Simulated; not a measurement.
## GaSb (F-43m): energy less the reference against strain, fitted and tested on a withheld row

The database entry behind the starting cell differs from later determinations by our own check (about 0.4 % long), so it need not match the best structure at ambient conditions.

System: GaSb (F-43m), 1 Ga and 1 Sb in the cell. From the study “GaSb (F-43m): modes against uniaxial strain along [001]”.

Method: DFT LDA, scalar-relativistic, plane waves, PAW; PAW set soft_1. Settings shared by all rows: cutoff 420 eV, 12×12×12 k-mesh, Gaussian occupations. Spin-orbit coupling is left out, which can matter for the heavy elements here. The PAW files were made for PBE; the program adapts parts of them to the functional of the run, but their partial waves stay those of PBE, an approximation that was not tested in this session. Only the zone centre was solved, so an instability at another wavevector cannot show here. The k mesh is shifted off Γ, so the gap on the mesh misses a band edge that lies there. The shift also lowers the symmetry that the program can use, which splits degenerate modes slightly; labels are left out.

Stress is positive in compression; energies are extrapolated to zero smearing, and E0 is that at rest; the edges not held and the atoms are relaxed in each cell; all runs use 12×12×12 k points and Gaussian smearing of 0.015 eV.

Computed values, one withheld:

```csv
strain (%),energy less the reference (meV/atom)
-4,8.244
-3,4.679
-2,2.096
-1,0.527
0,0.000
1,?
2,2.162
3,4.882
4,8.708
```

**Question.** Choose a law, fit it, and give the withheld energy less the reference (strain = 1 %).

**Law.** Counted from rest, the energy starts with the square of the strain, and a cubic term holds the first anharmonic part. In symbols, E = c2 x² + c3 x³, x in %, with energy less the reference in meV/atom.

**Fit.** Least squares on 7 rows gives c2 = 0.53019 and c3 = 0.0036515.

```csv
strain (%),computed,fit,computed − fit
-4,8.244,8.2493,-0.0053
-3,4.679,4.6731,0.0059
-2,2.096,2.0915,0.0045
-1,0.527,0.5265,0.0005
2,2.162,2.1500,0.0120
3,4.882,4.8703,0.0117
4,8.708,8.7167,-0.0087
```

The cubic term is positive, so stretching costs more than compression of the same size.

**Prediction.** At strain = 1 % the law predicts 0.5338 meV/atom. The computed value is 0.539 meV/atom, 0.0052 above the prediction. The row lies between fitted rows, so this is an interpolation. The miss is smaller than the rms residual of the fit, 0.0079.

Wall times in the study that this comes from, which may hold more runs than are used here (LDA, GaSb, 2 atoms, k-mesh 12×12×12, cutoff 420 eV), all on 4 threads of Intel Xeon Platinum 8375C at 2.90GHz (Ice Lake), shared host:

| run | runs | wall time |
| --- | --- | --- |
| cell relaxation | 10 | 10 to 36 s each |
| DFPT phonons | 9 | 28 to 87 s each |

[Logs are printed without paths, hosts, clocks, repeated set-up lines and the standing remarks that a program may print on its own settings, such as how far it seeks lower states.]

[Hosts, paths, dates, database ids (printed as entryN), source tags and the programs' standing remarks are cut or masked in the printed files.]
